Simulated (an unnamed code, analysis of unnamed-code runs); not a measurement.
# YPO4 (I4_1/amd), nudged elastic band: Li_i hop between interstitial places (q = +1), part 3 of 4

Aim: the barrier of one jump in YPO4 (I4_1/amd) at charge +1: Li_i hop between interstitial places. The model is a cell of 48 host atoms with 1 Li put in; Li is the atom that moves.

unnamed code; plane-wave PAW DFT, PBEsol; nudged elastic band between two relaxed defect structures at fixed charge in a uniform background.

So far: The structure; Relaxation of the start point, charge +1; Relaxation of the end point, charge +1.

## 4. Nudged elastic band, charge +1

5 movable images are laid between the ends on a pair-potential path, which keeps atoms from colliding in the first guess. Each image feels the true force across the path and a spring force along it. The highest image is set to climb to the top of the path.

This step: plane-wave PAW DFT, PBEsol; nudged elastic band between two relaxed defect structures at fixed charge in a uniform background.

qp1.neb/input.yaml

```yaml
crystal:
  lattice:
    - [0.0, 6.89167441, 6.00136777]
    - [6.89167441, 0.0, 6.00136777]
    - [6.89167441, 6.89167441, 0.0]
  atoms:
    - { symbol: "Y", position: [0.00263107, -0.01169354, 0.00330398] }
    - { symbol: "Y", position: [0.25450519, 0.24640604, 0.24955729] }
    - { symbol: "Y", position: [0.49358064, 0.50139454, 0.50250732] }
    - { symbol: "Y", position: [0.74552893, 0.75940577, 0.7463406] }
    - { symbol: "Y", position: [0.12555651, 0.62471054, 0.87481594] }
    - { symbol: "Y", position: [0.37405586, 0.87393501, 0.12504653] }
    - { symbol: "Y", position: [0.62251862, 0.12306176, 0.37719573] }
    - { symbol: "Y", position: [0.87407324, 0.3739426, 0.60907149] }
    - { symbol: P, position: [0.12325491, 0.62177119, 0.37789348] }
    - { symbol: P, position: [0.37407717, 0.87387995, 0.62498336] }
    - { symbol: P, position: [0.6248743, 0.12607672, 0.87494591] }
    - { symbol: P, position: [0.87404664, 0.37385217, 0.13703391] }
    - { symbol: P, position: [0.00239119, -0.00377598, 0.49787175] }
    - { symbol: P, position: [0.24762134, 0.24774406, 0.75241828] }
    - { symbol: P, position: [0.50032413, 0.50016401, -0.00016427] }
    - { symbol: P, position: [0.74570114, 0.75158655, 0.24851334] }
    - { symbol: O, position: [0.07203922, 0.25955618, 0.75074789] }
    - { symbol: O, position: [0.33633398, 0.50494427, 0.98876059] }
    - { symbol: O, position: [0.57777412, 0.75713626, 0.24283353] }
    - { symbol: O, position: [0.8335315, 0.00589663, 0.48941498] }
    - { symbol: O, position: [0.20554853, 0.88109275, 0.79317958] }
    - { symbol: O, position: [0.45650195, 0.13189377, 0.04303576] }
    - { symbol: O, position: [0.70582195, 0.37771633, 0.30307103] }
    - { symbol: O, position: [0.95493501, 0.62488512, 0.54814029] }
    - { symbol: O, position: [0.13257445, 0.4547154, 0.36665638] }
    - { symbol: O, position: [0.38054739, 0.70556959, 0.61891037] }
    - { symbol: O, position: [0.63372759, 0.95699755, 0.86791081] }
    - { symbol: O, position: [0.88265114, 0.21052281, 0.11752295] }
    - { symbol: O, position: [0.00699011, 0.82826022, 0.66717908] }
    - { symbol: O, position: [0.25553863, 0.07780249, 0.91834329] }
    - { symbol: O, position: [0.50964478, 0.3326169, 0.16782483] }
    - { symbol: O, position: [0.75270323, 0.58381311, 0.41698995] }
    - { symbol: O, position: [0.17022551, 0.99076454, 0.32972437] }
    - { symbol: O, position: [0.4114776, 0.24301486, 0.58202323] }
    - { symbol: O, position: [0.67578897, 0.48844366, 0.8342668] }
    - { symbol: O, position: [0.91446186, 0.7419904, 0.08077775] }
    - { symbol: O, position: [0.04216664, 0.37013687, 0.13877311] }
    - { symbol: O, position: [0.29153108, 0.61605869, 0.38351851] }
    - { symbol: O, position: [0.54251384, 0.86677279, 0.63195335] }
    - { symbol: O, position: [0.79309098, 0.1230942, 0.8800845] }
    - { symbol: O, position: [0.11451269, 0.79073542, 0.21052612] }
    - { symbol: O, position: [0.3676914, 0.04208847, 0.45697129] }
    - { symbol: O, position: [0.61564661, 0.29301783, 0.70587272] }
    - { symbol: O, position: [0.86547393, 0.5370097, 0.96270164] }
    - { symbol: O, position: [0.23853553, 0.41517684, 0.76220038] }
    - { symbol: O, position: [0.49254854, 0.67002462, 0.00377521] }
[... 2 lines left out ...]
    - { symbol: Li, position: [0.87359172, 0.37358337, 0.89365095] }
total_charge: 1
basis:
  ecutwfc: 420
  xc_grid: 2
hamiltonian:
  xc: pbesol
kpoints:
  mp_grid: { grid: [1, 1, 1] }
scf:
  occupations: { method: fixed }
  max_iter: 100
output:
  forces: true
neb:
  images: 5
  f_tol: 0.05
  climbing: true
  initial_path: idpp
  max_iterations: 45
  order_check: false
  final_atoms:
    - { symbol: "Y", position: [-0.00137782, -0.00306517, 0.00110747] }
    - { symbol: "Y", position: [0.24889595, 0.24914491, 0.24949017] }
    - { symbol: "Y", position: [0.50083735, 0.49936927, 0.4980684] }
    - { symbol: "Y", position: [0.73295459, 0.76514172, 0.74946207] }
    - { symbol: "Y", position: [0.12706295, 0.62787647, 0.87797616] }
    - { symbol: "Y", position: [0.37332039, 0.87164999, 0.12998222] }
    - { symbol: "Y", position: [0.62627399, 0.12464559, 0.36905176] }
    - { symbol: "Y", position: [0.87006849, 0.37085673, 0.62090313] }
    - { symbol: P, position: [0.12363188, 0.62171612, 0.37604752] }
    - { symbol: P, position: [0.37232166, 0.87628945, 0.62119743] }
    - { symbol: P, position: [0.62162612, 0.12565597, 0.87787998] }
    - { symbol: P, position: [0.87611371, 0.37440597, 0.12330868] }
    - { symbol: P, position: [-0.00125437, -0.00365245, 0.50024744] }
    - { symbol: P, position: [0.26073764, 0.2371062, 0.74950725] }
    - { symbol: P, position: [0.50175125, 0.49923179, -0.0013401] }
    - { symbol: P, position: [0.74874811, 0.74920402, 0.24951395] }
[... 24 lines left out ...]
    - { symbol: O, position: [0.11225113, 0.79216739, 0.21225576] }
    - { symbol: O, position: [0.36649318, 0.0444643, 0.45339375] }
    - { symbol: O, position: [0.61298028, 0.29342931, 0.70916023] }
    - { symbol: O, position: [0.8741828, 0.54007953, 0.94793154] }
    - { symbol: O, position: [0.24077591, 0.41150503, 0.75809242] }
    - { symbol: O, position: [0.49033211, 0.66834773, 0.00784903] }
    - { symbol: O, position: [0.74252907, 0.91724572, 0.25587234] }
    - { symbol: O, position: [0.99153743, 0.16378277, 0.50892411] }
    - { symbol: Li, position: [1.01601633, 0.47986569, 0.75074331] }
```

Launch:

```console
$ dft run input.yaml --threads 4 --pin off --max-ram 7536MiB --backend cpu --events-out ev --progress --plain --runs-dir out
```

Numbers of over 12 decimals in the logs are rounded to 6 here.

The log of the run:

```text
[...]
Warning: neb: disabling space-group detection — the band's intermediate images generally break the endpoint symmetry, so no spatial operation reduces the k-mesh or symmetrises the density, except that a semilocal band can use its path's symmetry ahead of [...]
[...]
parallel-image band execution: 4 concurrent image workers
NEB image 0
Crystal: 49 atoms, lattice volume = 570.072 Å³
Basis set: ecut = 420 eV, 11153 PW (Γ), exchange–correlation on 128×128×144 points (8 copies of the dense FFT grid, shifted against one another)
Bands: 210, of which v1, the nominal top of the filled ones, is band 161 counted from 1 (160 counted from 0)
Symmetry: 1 space group operations
k-points: 1
[...]
SCF iter   1: F=—  HF=-54509.949391 eV  |F-HF|=—  |Δ(HF+E_count)|=         —  Δρ=9.81e-3  dr2=4.60e-1  ethr=1.77e-3  ⟨swp⟩=6.0  Hψ=801  notcnv=0  defer=45
[...]
SCF iter   8: F=-54509.827849 eV  HF=-54509.827849 eV  |F-HF|=5.22e-8  |Δ(HF+E_count)|=   2.80e-7  Δρ=4.63e-6  dr2=9.29e-8  ethr=3.11e-11  ⟨swp⟩=5.0  Hψ=700  notcnv=0
SCF 1 converged in 8 iterations: F = -54509.827849 eV  dr2 = 9.29e-8
[...]
NSCF: frozen V_eff on 1 k-points
NEB image 6
SCF iter   1: F=—  HF=-54509.949228 eV  |F-HF|=—  |Δ(HF+E_count)|=         —  Δρ=9.81e-3  dr2=4.60e-1  ethr=1.77e-3  ⟨swp⟩=6.0  Hψ=801  notcnv=0  defer=45
[...]
SCF iter   8: F=-54509.827815 eV  HF=-54509.827815 eV  |F-HF|=5.23e-8  |Δ(HF+E_count)|=   2.81e-7  Δρ=4.64e-6  dr2=9.34e-8  ethr=3.11e-11  ⟨swp⟩=5.0  Hψ=700  notcnv=0
SCF 2 converged in 8 iterations: F = -54509.827815 eV  dr2 = 9.34e-8
[...]
NEB end point (image 0): max|allowed force component| = 2.987e-3 eV/Å (the criterion of neb.relax_end_points is 1.000e-2)
NEB end point (image 6): max|allowed force component| = 4.019e-3 eV/Å (the criterion of neb.relax_end_points is 1.000e-2)
NEB image 1
SCF iter   1: F=—  HF=-54509.861701 eV  |F-HF|=—  |Δ(HF+E_count)|=         —  Δρ=9.81e-3  dr2=4.59e-1  ethr=1.77e-3  ⟨swp⟩=6.0  Hψ=799  notcnv=0  defer=46
[...]
SCF iter   8: F=-54509.740595 eV  HF=-54509.740595 eV  |F-HF|=5.63e-8  |Δ(HF+E_count)|=   2.52e-7  Δρ=4.79e-6  dr2=9.84e-8  ethr=3.11e-11  ⟨swp⟩=5.0  Hψ=695  notcnv=0
SCF 3 converged in 8 iterations: F = -54509.740595 eV  dr2 = 9.84e-8
NEB image 2
SCF iter   1: F=—  HF=-54509.734800 eV  |F-HF|=—  |Δ(HF+E_count)|=         —  Δρ=9.81e-3  dr2=4.57e-1  ethr=1.77e-3  ⟨swp⟩=6.0  Hψ=808  notcnv=0  defer=43
[...]
SCF iter   8: F=-54509.617681 eV  HF=-54509.617681 eV  |F-HF|=4.90e-8  |Δ(HF+E_count)|=   2.27e-7  Δρ=4.47e-6  dr2=8.47e-8  ethr=3.11e-11  ⟨swp⟩=5.0  Hψ=672  notcnv=0
SCF 4 converged in 8 iterations: F = -54509.617681 eV  dr2 = 8.47e-8
NEB image 3
SCF iter   1: F=—  HF=-54509.682597 eV  |F-HF|=—  |Δ(HF+E_count)|=         —  Δρ=9.81e-3  dr2=4.58e-1  ethr=1.77e-3  ⟨swp⟩=6.0  Hψ=808  notcnv=0  defer=43
[...]
SCF iter   8: F=-54509.565234 eV  HF=-54509.565234 eV  |F-HF|=5.11e-8  |Δ(HF+E_count)|=   2.16e-7  Δρ=4.56e-6  dr2=8.80e-8  ethr=3.11e-11  ⟨swp⟩=5.0  Hψ=695  notcnv=0
SCF 5 converged in 8 iterations: F = -54509.565234 eV  dr2 = 8.80e-8
NEB image 4
SCF iter   1: F=—  HF=-54509.733047 eV  |F-HF|=—  |Δ(HF+E_count)|=         —  Δρ=9.81e-3  dr2=4.57e-1  ethr=1.77e-3  ⟨swp⟩=6.0  Hψ=808  notcnv=0  defer=43
[...]
SCF iter   8: F=-54509.615824 eV  HF=-54509.615824 eV  |F-HF|=4.78e-8  |Δ(HF+E_count)|=   2.28e-7  Δρ=4.41e-6  dr2=8.24e-8  ethr=3.11e-11  ⟨swp⟩=5.0  Hψ=695  notcnv=0
SCF 6 converged in 8 iterations: F = -54509.615824 eV  dr2 = 8.24e-8
NEB image 5
SCF iter   1: F=—  HF=-54509.860297 eV  |F-HF|=—  |Δ(HF+E_count)|=         —  Δρ=9.81e-3  dr2=4.59e-1  ethr=1.77e-3  ⟨swp⟩=6.0  Hψ=799  notcnv=0  defer=46
[...]
SCF iter   8: F=-54509.739189 eV  HF=-54509.739189 eV  |F-HF|=5.46e-8  |Δ(HF+E_count)|=   2.53e-7  Δρ=4.73e-6  dr2=9.59e-8  ethr=3.11e-11  ⟨swp⟩=5.0  Hψ=695  notcnv=0
SCF 7 converged in 8 iterations: F = -54509.739189 eV  dr2 = 9.59e-8
NEB iter   1: max|band force component| = 9.049e-1 eV/Å  barrier→ = 0.2626 eV  barrier← = 0.2626 eV  Δτ_max = 0.0633 Å  (56 SCF iters)
NEB image 1
[...]
iter 1 solved again at ethr=4.89e-6 eV; its pass at ethr=3.10e-3 eV (dr2=1.58e-2 eV) is discarded
[...]
SCF iter   7: F=-54509.785420 eV  HF=-54509.785420 eV  |F-HF|=1.94e-8  |Δ(HF+E_count)|=   1.27e-7  Δρ=2.42e-6  dr2=2.66e-8  ethr=3.11e-11  ⟨swp⟩=3.0  Hψ=813  notcnv=0
SCF 8 converged in 7 iterations: F = -54509.785420 eV  dr2 = 2.66e-8
NEB image 2
[...]
SCF iter   7: F=-54509.717785 eV  HF=-54509.717785 eV  |F-HF|=5.89e-8  |Δ(HF+E_count)|=   3.81e-7  Δρ=4.22e-6  dr2=8.02e-8  ethr=3.11e-11  ⟨swp⟩=4.0  Hψ=861  notcnv=0
SCF 9 converged in 7 iterations: F = -54509.717785 eV  dr2 = 8.02e-8
NEB image 3
[...]
SCF iter   8: F=-54509.684806 eV  HF=-54509.684806 eV  |F-HF|=2.98e-9  |Δ(HF+E_count)|=   9.55e-8  Δρ=1.88e-6  dr2=1.66e-8  ethr=3.11e-11  ⟨swp⟩=4.0  Hψ=600  notcnv=0
SCF 10 converged in 8 iterations: F = -54509.684806 eV  dr2 = 1.66e-8
NEB image 4
[...]
SCF iter   7: F=-54509.715678 eV  HF=-54509.715678 eV  |F-HF|=5.64e-8  |Δ(HF+E_count)|=   3.49e-7  Δρ=4.17e-6  dr2=7.90e-8  ethr=3.11e-11  ⟨swp⟩=4.0  Hψ=862  notcnv=0
SCF 11 converged in 7 iterations: F = -54509.715678 eV  dr2 = 7.90e-8
NEB image 5
[...]
SCF iter   7: F=-54509.783716 eV  HF=-54509.783715 eV  |F-HF|=1.90e-8  |Δ(HF+E_count)|=   1.27e-7  Δρ=2.40e-6  dr2=2.62e-8  ethr=3.11e-11  ⟨swp⟩=3.0  Hψ=828  notcnv=0
SCF 12 converged in 7 iterations: F = -54509.783716 eV  dr2 = 2.62e-8
NEB iter   2: max|band force component| = 4.855e-1 eV/Å  barrier→ = 0.1430 eV  barrier← = 0.1430 eV  CI = image 3  Δτ_max = 0.1062 Å  (36 SCF iters)
NEB image 1
[...]
SCF iter   7: F=-54509.808183 eV  HF=-54509.808183 eV  |F-HF|=3.95e-8  |Δ(HF+E_count)|=   4.41e-8  Δρ=3.00e-6  dr2=5.06e-8  ethr=3.11e-11  ⟨swp⟩=3.0  Hψ=811  notcnv=0
SCF 13 converged in 7 iterations: F = -54509.808183 eV  dr2 = 5.06e-8
NEB image 2
[...]
SCF iter   8: F=-54509.766695 eV  HF=-54509.766695 eV  |F-HF|=1.38e-8  |Δ(HF+E_count)|=   1.18e-7  Δρ=2.58e-6  dr2=2.89e-8  ethr=3.11e-11  ⟨swp⟩=5.0  Hψ=630  notcnv=0
SCF 14 converged in 8 iterations: F = -54509.766695 eV  dr2 = 2.89e-8
NEB image 3
[...]
NEB iter   3: max|band force component| = 1.880e-1 eV/Å  barrier→ = 0.0841 eV  barrier← = 0.0841 eV  CI = image 3  Δτ_max = 0.0216 Å  (38 SCF iters)
[...]
NEB iter   4: max|band force component| = 1.025e-1 eV/Å  barrier→ = 0.0683 eV  barrier← = 0.0683 eV  CI = image 3  Δτ_max = 0.0160 Å  (35 SCF iters)
[...]
NEB iter   5: max|band force component| = 7.136e-2 eV/Å  barrier→ = 0.0637 eV  barrier← = 0.0636 eV  CI = image 3  Δτ_max = 0.0208 Å  (33 SCF iters)
[...]
NEB iter   6: max|band force component| = 5.069e-2 eV/Å  barrier→ = 0.0622 eV  barrier← = 0.0622 eV  CI = image 3  Δτ_max = 0.0060 Å  (33 SCF iters)
NEB image 1
[...]
SCF iter   5: F=-54509.815652 eV  HF=-54509.815652 eV  |F-HF|=3.59e-9  |Δ(HF+E_count)|=   8.86e-8  Δρ=2.65e-6  dr2=3.27e-8  ethr=3.11e-11  ⟨swp⟩=5.0  Hψ=695  notcnv=0
SCF 33 converged in 5 iterations: F = -54509.815652 eV  dr2 = 3.27e-8
NEB image 2
[...]
SCF iter   6: F=-54509.785004 eV  HF=-54509.785004 eV  |F-HF|=1.68e-8  |Δ(HF+E_count)|=   2.42e-8  Δρ=2.71e-6  dr2=3.25e-8  ethr=3.11e-11  ⟨swp⟩=4.0  Hψ=632  notcnv=0
SCF 34 converged in 6 iterations: F = -54509.785004 eV  dr2 = 3.25e-8
NEB image 3
[...]
SCF iter   5: F=-54509.766240 eV  HF=-54509.766239 eV  |F-HF|=4.54e-9  |Δ(HF+E_count)|=   1.70e-7  Δρ=3.95e-6  dr2=7.35e-8  ethr=3.11e-11  ⟨swp⟩=3.0  Hψ=810  notcnv=0
SCF 35 converged in 5 iterations: F = -54509.766240 eV  dr2 = 7.35e-8
NEB image 4
[...]
SCF iter   5: F=-54509.783983 eV  HF=-54509.783983 eV  |F-HF|=5.60e-9  |Δ(HF+E_count)|=   1.65e-7  Δρ=3.94e-6  dr2=7.30e-8  ethr=3.11e-11  ⟨swp⟩=3.0  Hψ=814  notcnv=0
SCF 36 converged in 5 iterations: F = -54509.783983 eV  dr2 = 7.30e-8
NEB image 5
[...]
SCF iter   5: F=-54509.814290 eV  HF=-54509.814290 eV  |F-HF|=5.08e-9  |Δ(HF+E_count)|=   8.55e-8  Δρ=2.50e-6  dr2=2.90e-8  ethr=3.11e-11  ⟨swp⟩=5.0  Hψ=702  notcnv=0
SCF 37 converged in 5 iterations: F = -54509.814290 eV  dr2 = 2.90e-8
NEB image 1
[...]
NEB image 2
[...]
NEB image 4
[...]
NEB image 5
[...]
NEB image 3
[...]
the band table was solved once a step of the walk had ended and its energy, with any forces and stress, was formed, with the checks that follow a solve (1066 applications of the Hamiltonian). They found nothing against the state; [...]
NEB iter   7: max|band force component| = 1.860e-2 eV/Å  barrier→ = 0.0616 eV  barrier← = 0.0616 eV  CI = image 3  Δτ_max = 0.0000 Å  (26 SCF iters)
SCF converged after 5 iterations
Free energy (F): -54509.766240 eV
[...]
Internal energy: -54509.766240 eV  (E = F + TS)
E sigma→0 (E₀):  -54509.766240 eV
Fermi energy:    6.770788 eV
[...]
--- Forces (eV/Å), atoms counted from 1 ---
  atom   1  Y      0.00465058    -0.00398045    -0.00050613
  atom   2  Y     -0.00015118     0.00301004    -0.00260025
  [... 5 atoms left out ...]
  atom   8  Y      0.00588542     0.00285079     0.00042996
  [... 3 atoms left out ...]
  atom  12  P     -0.01382886    -0.00713417     0.01098449
  [... 1 atom left out ...]
  atom  14  P      0.01520472    -0.00384887    -0.00828058
  [... 2 atoms left out ...]
  atom  17  O     -0.00682662     0.00685474     0.00292525
  [... 6 atoms left out ...]
  atom  24  O      0.00134806    -0.01225891     0.01060759
  [... 3 atoms left out ...]
  atom  28  O      0.01665497     0.00534147     0.00346645
  [... 6 atoms left out ...]
  atom  35  O     -0.00274678    -0.01341502    -0.01127170
  [... 4 atoms left out ...]
  atom  40  O      0.00140878     0.00552287     0.00535276
  [... 3 atoms left out ...]
  atom  44  O      0.00740015     0.00775432    -0.00152237
  [... 4 atoms left out ...]
  atom  49  Li     0.00440216     0.00536299     0.00056754
  max |Σ_I F_I| component: 1.73e-5 eV/Å
--- Band table (eV) ---
[...]
this run last wrote the band of iteration 7 to <dir>
--- NEB band (7 images, 7 band iterations, 257 SCF iterations) ---
  forward barrier  = 0.061610 eV
  backward barrier = 0.061576 eV
  climbing image's point = of an order that was not read
  energies are F+E_penalty+E_count in eV, relative to image 0
  image     s (Å)  Δ vs image 0  max|band force component| (eV/Å)
      0    0.0000      0.000000                                 —
      1    0.2904      0.012197                          1.718e-2
      2    0.5808      0.042845                          1.860e-2
  *   3    0.8712      0.061610                          1.828e-2
      4    1.1548      0.043866                          1.769e-2
      5    1.4384      0.013559                          1.682e-2
      6    1.7221      0.000034                                 —
  climbing-image geometry (image 3):
  cell:  # Å, volume = 570.0720 Å³
    - [0.0, 6.89167441, 6.00136777]
    - [6.89167441, 0.0, 6.00136777]
    - [6.89167441, 6.89167441, 0.0]
  atoms:
    - { symbol: Y, position: [-0.000477, -0.006696, 0.002613] }
    - { symbol: Y, position: [0.252083, 0.249058, 0.248726] }
    - { symbol: Y, position: [0.495415, 0.500911, 0.501067] }
    - { symbol: Y, position: [0.738320, 0.765987, 0.747037] }
    - { symbol: Y, position: [0.126738, 0.626288, 0.875397] }
    - { symbol: Y, position: [0.372856, 0.871881, 0.127974] }
    - { symbol: Y, position: [0.625152, 0.124337, 0.371329] }
    - { symbol: Y, position: [0.871185, 0.370390, 0.614221] }
    - { symbol: P, position: [0.122462, 0.620082, 0.381351] }
    - { symbol: P, position: [0.373018, 0.875003, 0.623168] }
    - { symbol: P, position: [0.621543, 0.126150, 0.877161] }
    - { symbol: P, position: [0.873547, 0.377824, 0.130321] }
    - { symbol: P, position: [0.001291, -0.003110, 0.497424] }
    - { symbol: P, position: [0.254423, 0.240030, 0.749447] }
    - { symbol: P, position: [0.505470, 0.497857, -0.001638] }
    - { symbol: P, position: [0.747293, 0.750530, 0.248927] }
    - { symbol: O, position: [0.084958, 0.247445, 0.740347] }
    - { symbol: O, position: [0.343647, 0.502225, 0.982972] }
    - { symbol: O, position: [0.581098, 0.754541, 0.241209] }
    - { symbol: O, position: [0.834715, 0.005373, 0.485680] }
    - { symbol: O, position: [0.206920, 0.879615, 0.793921] }
    - { symbol: O, position: [0.455400, 0.129385, 0.047011] }
    - { symbol: O, position: [0.706974, 0.378706, 0.298839] }
    - { symbol: O, position: [0.960516, 0.614539, 0.560302] }
    - { symbol: O, position: [0.127906, 0.457170, 0.366690] }
    - { symbol: O, position: [0.377972, 0.707875, 0.615485] }
    - { symbol: O, position: [0.627861, 0.959838, 0.867478] }
    - { symbol: O, position: [0.883855, 0.219150, 0.104496] }
    - { symbol: O, position: [0.003377, 0.830973, 0.668568] }
    - { symbol: O, position: [0.258053, 0.074256, 0.918859] }
    - { symbol: O, position: [0.506823, 0.332674, 0.170100] }
    - { symbol: O, position: [0.752395, 0.584258, 0.419211] }
    - { symbol: O, position: [0.171148, 0.989952, 0.331288] }
    - { symbol: O, position: [0.422945, 0.237209, 0.582873] }
    - { symbol: O, position: [0.684436, 0.486375, 0.836431] }
    - { symbol: O, position: [0.918043, 0.741255, 0.082829] }
    - { symbol: O, position: [0.042963, 0.370560, 0.133934] }
    - { symbol: O, position: [0.294202, 0.612158, 0.382711] }
    - { symbol: O, position: [0.543300, 0.865882, 0.628276] }
    - { symbol: O, position: [0.792691, 0.118802, 0.879267] }
    - { symbol: O, position: [0.107093, 0.792929, 0.219520] }
    - { symbol: O, position: [0.365297, 0.044909, 0.456978] }
    - { symbol: O, position: [0.609829, 0.295989, 0.710579] }
    - { symbol: O, position: [0.864454, 0.548952, 0.960838] }
    - { symbol: O, position: [0.228607, 0.414209, 0.759766] }
    - { symbol: O, position: [0.490824, 0.669981, 0.003802] }
    - { symbol: O, position: [0.739616, 0.920387, 0.253879] }
    - { symbol: O, position: [0.991614, 0.166550, 0.503766] }
    - { symbol: Li, position: [0.945080, 0.427601, 0.821189] }
```

It took 2.6 min on 4 threads of Arm Neoverse V1, shared host; peak memory 2.2 GiB; 7 min of CPU time.

The column dr2 measures how far the density is from self-consistency, as an energy; F and HF (Harris–Foulkes) agree once it is small.

Images along the path:

```csv
image,path (Å),energy (eV),"Li49: x, y, z (Å)"
0,0.000,0.0000,"8.733, 12.179, 7.485"
1,0.290,0.0122,"8.703, 12.189, 7.713"
2,0.581,0.0428,"8.660, 12.182, 7.965"
3,0.871,0.0616,"8.606, 12.173, 8.238"
4,1.155,0.0439,"8.554, 12.180, 8.505"
5,1.438,0.0136,"8.512, 12.186, 8.753"
6,1.722,0.0000,"8.481, 12.176, 8.977"
```

Numbers from this step:

```
free energy      : -54509.7662 eV
barrier forward  : 0.06161 eV
barrier backward : 0.06158 eV
end less start   : 3.39e-5 eV
hop length       : 1.514 Å
```

Track of the atom that was set to move:

```
image  x (Å)  y (Å)  z (Å)  nearest neighbour  distance (Å)
    0  8.733  12.18  7.485                  O          1.88
    1  8.703  12.19  7.713                  O         1.866
    2   8.66  12.18  7.965                  O         1.861
    3  8.606  12.17  8.238                  O          1.86
    4  8.554  12.18  8.505                  O          1.86
    5  8.512  12.19  8.753                  O         1.866
    6  8.481  12.18  8.977                  O         1.879
```

The band met its tolerance of 0.05 eV/Å after 7 iterations, with image 3 on top (the start counts as 0). Li49, which moves farthest between the ends, has 4 O at 1.88 to 1.90 Å nearest at the start and 2 O at 1.86 Å at the top.

(Part 3 of 4 ends here.)

[Logs are printed without paths, hosts, clocks, repeated set-up lines and the standing remarks that a program may print on its own settings, such as how far it seeks lower states.]

[Hosts, paths, dates, database ids (printed as entryN), source tags and the programs' standing remarks are cut or masked in the printed files.]
